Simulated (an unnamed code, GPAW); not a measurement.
# Cost against accuracy in the optics of Ga2SeS (model structure), part 2 of 2

How far do the settings move the optical read-outs of Ga2SeS (model structure)? The cell was made here by substitution or stacking, whether or not such a phase is known. The cell is first relaxed with the unnamed code.

GPAW 26.7.0; DFT, PBE, plane-wave PAW (GPAW data sets), scalar-relativistic, RPA, optical limit.

So far. Step 5 (Dielectric function, RPA): The absorbance of the free sheet, E ∥ x has its highest peak at 4.79 eV.  Step 6 (Fewer bands): The static polarisability goes from 3.74 to 3.70 Å.

## (7) Broadening, 0.02 eV

Only the lines' width or shape changes, not the transitions.

The input, df.py:

```python
from gpaw.response.df import DielectricFunction

df = DielectricFunction('full.gpw', frequencies={'type': 'nonlinear', 'domega0': 0.03, 'omega2': 8},
                        ecut=50,
                        eta=0.02,
                        nbands=53,
                        truncation='2D',
                        txt='df.txt')
for direction in ['x']:
    df.get_polarizability(xc='RPA', direction=direction, filename=f'df_{direction}.csv')
```

On the command line:

```
$ OMP_NUM_THREADS=1 python df.py
```

Numbers of over 12 decimals in the logs are rounded to 6 here.

What it wrote:

```text
Using integrator: PointIntegrator
NonLinearFrequencyDescriptor(from 0.000 to 33.644 eV, 410 points)
Nonperiodic BCs:  [False False  True]
Using integrator: PointIntegrator
NonLinearFrequencyDescriptor(from 0.000 to 33.644 eV, 410 points)
Nonperiodic BCs:  [False False  True]

Calculating chi0 body with:
    Ground state adapter containing:
    Number of spins: 1
    Number of kpoints: 576
    Number of irreducible kpoints: 61
    Number of completely occupied states: 9
    Number of partially occupied states: 9

    Linear response parametrization:
    q_c: [0.0, 0.0, 0.0]
[...]
Calculating chi0 optical extensions with:
    Ground state adapter containing:
    Number of spins: 1
    Number of kpoints: 576
    Number of irreducible kpoints: 61
    Number of completely occupied states: 9
    Number of partially occupied states: 9

    Linear response parametrization:
    Number of frequency points: 410
    Planewave cutoff: 50.0
    Number of bands: 53
    Number of planewaves: 203
    Broadening (eta): 0.02
Integrating chi0 head and wings.

Symmetries of q_c:
    Direct symmetries (Uq -> q): 6
    Indirect symmetries (TUq -> q): 6
In total 12 allowed symmetries.

61 groups of equivalent kpoints. 89.409722% reduction.

Integral kind: spectral function wings
```

Read-outs, printed or worked out from the files:

| Property | Result |
| --- | --- |
| static polarisability along x | 3.743 Å |

The sum runs over mesh points 0.08 Å⁻¹ apart with no interpolation, so peaks are partly noise of the mesh and static values carry its error.

The absorbance of the free sheet has structure finer than the step of the table below, so its rows give means over 0.5 eV, whole bins alone (the curve runs from 0 to 17.7 eV). Peaks (eV: height): base run 4.79: 19.5; broadening, 0.02 eV 4.33: 27.9, 4.75: 28.4, 5.17: 25.7, 6.55: 18.8, 6.87: 16.1, 10.10: 9.12.

The runs together. The absorbance of the free sheet by photon energy; means over each step:

| photon energy (eV) | base run (%) | broadening, 0.02 eV (%) |
| --- | --- | --- |
| 0.5 | 0.0119 | 0.00120 |
| 1.0 | 0.0498 | 0.00502 |
| 1.5 | 0.137 | 0.0140 |
| 2.0 | 0.402 | 0.0759 |
| 2.5 | 1.25 | 0.995 |
| 3.0 | 2.92 | 2.25 |
| 3.5 | 6.46 | 6.11 |
| 4.0 | 12.7 | 13.3 |
| 4.5 | 18.0 | 20.0 |
| 5.0 | 18.8 | 21.1 |
| 5.5 | 16.0 | 15.9 |
| 6.0 | 13.9 | 13.0 |
| 6.5 | 14.6 | 15.4 |
| 7.0 | 14.0 | 14.3 |
| 7.5 | 12.9 | 13.5 |
| 8.0 | 10.5 | 10.1 |
| 8.5 | 9.35 | 9.32 |
| 9.0 | 7.95 | 7.48 |
| 9.5 | 7.00 | 6.41 |
| 10.0 | 7.23 | 7.32 |
| 10.5 | 6.88 | 6.92 |
| 11.0 | 5.65 | 5.09 |
| 11.5 | 5.18 | 5.03 |
| 12.0 | 5.14 | 5.10 |
| 12.5 | 4.65 | 4.50 |
| 13.0 | 3.85 | 3.63 |
| 13.5 | 3.35 | 3.05 |
| 14.0 | 2.98 | 2.73 |
| 14.5 | 2.79 | 2.51 |
| 15.0 | 2.84 | 2.75 |
| 15.5 | 2.75 | 2.57 |
| 16.0 | 2.75 | 2.64 |
| 16.5 | 2.71 | 2.59 |
| 17.0 | 2.69 | 2.69 |

The static polarisability stays at 3.74 Å.

## (8) Local-field cutoff, 20 eV

Local fields come from the short-wavelength part of the response; the cutoff sets how many plane waves describe it.

The input, df.py:

```python
from gpaw.response.df import DielectricFunction

df = DielectricFunction('full.gpw', frequencies={'type': 'nonlinear', 'domega0': 0.03, 'omega2': 8},
                        ecut=20,
                        eta=0.2,
                        nbands=53,
                        truncation='2D',
                        txt='df.txt')
for direction in ['z']:
    df.get_polarizability(xc='RPA', direction=direction, filename=f'df_{direction}.csv')
```

On the command line:

```
$ OMP_NUM_THREADS=1 python df.py
```

What it wrote:

```text
Using integrator: PointIntegrator
NonLinearFrequencyDescriptor(from 0.000 to 33.644 eV, 410 points)
Nonperiodic BCs:  [False False  True]
Using integrator: PointIntegrator
NonLinearFrequencyDescriptor(from 0.000 to 33.644 eV, 410 points)
Nonperiodic BCs:  [False False  True]

Calculating chi0 body with:
    Ground state adapter containing:
    Number of spins: 1
    Number of kpoints: 576
    Number of irreducible kpoints: 61
    Number of completely occupied states: 9
    Number of partially occupied states: 9

    Linear response parametrization:
    q_c: [0.0, 0.0, 0.0]
[...]
Calculating chi0 optical extensions with:
    Ground state adapter containing:
    Number of spins: 1
    Number of kpoints: 576
    Number of irreducible kpoints: 61
    Number of completely occupied states: 9
    Number of partially occupied states: 9

    Linear response parametrization:
    Number of frequency points: 410
    Planewave cutoff: 20.0
    Number of bands: 53
    Number of planewaves: 57
    Broadening (eta): 0.2
Integrating chi0 head and wings.

Symmetries of q_c:
    Direct symmetries (Uq -> q): 6
    Indirect symmetries (TUq -> q): 6
In total 12 allowed symmetries.

61 groups of equivalent kpoints. 89.409722% reduction.

Integral kind: spectral function wings
```

The local-field cutoff is low, so local fields may not be converged.

The runs together. Table of Im polarisability per area by photon energy; read off at these points:

```csv
photon energy (eV),base run (Å),"local-field cutoff, 20 eV (Å)"
0.00,0,0
0.50,7.2e-4,7.1e-4
1.00,0.00155,0.00151
1.50,0.00273,0.00264
2.00,0.00608,0.00579
2.50,0.0141,0.0132
3.00,0.0185,0.0173
3.50,0.0251,0.0240
4.00,0.0320,0.0316
4.50,0.0407,0.0401
5.00,0.0696,0.0691
5.50,0.0817,0.0745
6.00,0.0817,0.0775
6.50,0.0922,0.0873
7.00,0.0914,0.0834
7.50,0.0847,0.0774
8.00,0.104,0.0975
8.50,0.128,0.120
9.00,0.164,0.155
9.50,0.226,0.216
10.00,0.308,0.301
10.50,0.246,0.234
11.00,0.218,0.211
11.50,0.271,0.270
12.00,0.356,0.349
12.50,0.398,0.388
13.00,0.446,0.432
13.50,0.582,0.579
14.00,0.649,0.669
14.50,0.789,0.828
15.00,0.950,0.998
15.50,1.11,1.13
16.00,1.23,1.23
16.50,1.17,1.18
17.00,1.43,1.41
17.07,1.43,1.40
17.50,1.34,1.29
```

## (9) The ladder

Missteps, static runs and runs along another axis are left out of this table.

Results by setting:

```csv
no.,run,static polarisability along x (Å)
1,"dielectric function, RPA",3.736
2,fewer bands,3.704
3,"broadening, 0.02 eV (k not converged)",3.743
```

## (10) What came out

| Quantity | Value |
| --- | --- |
| static polarisability along x | 3.74 Å |
| strongest absorbance peak | 4.78 eV |
| peak absorbance | 19.5 % |

What this shows: The static polarisability changes by under 1 % in “fewer bands” and “broadening, 0.02 eV”. In the base run the highest peak of the absorbance is 19.5 % of normally incident light, at 4.78 eV (E ∥ x, up to 18 eV). Excitons and phonon-assisted transitions are missing; PBE gaps are as a rule too small, which pulls the onset down and the polarisability up. The sum runs over mesh points, so small or evenly spaced maxima can still be ripples of the mesh. The curves end at 18 eV, about where the summed bands run out. GPAW gives the polarisability directly, with the Coulomb interaction cut off across the sheet.

[Machine, clock and banner lines and Python warnings are left out of the logs.]

[Logs are printed without paths, hosts, clocks, repeated set-up lines and the standing remarks that a program may print on its own settings, such as how far it seeks lower states.]

[Hosts, paths, dates, database ids (printed as entryN), source tags and the programs' standing remarks are cut or masked in the printed files.]
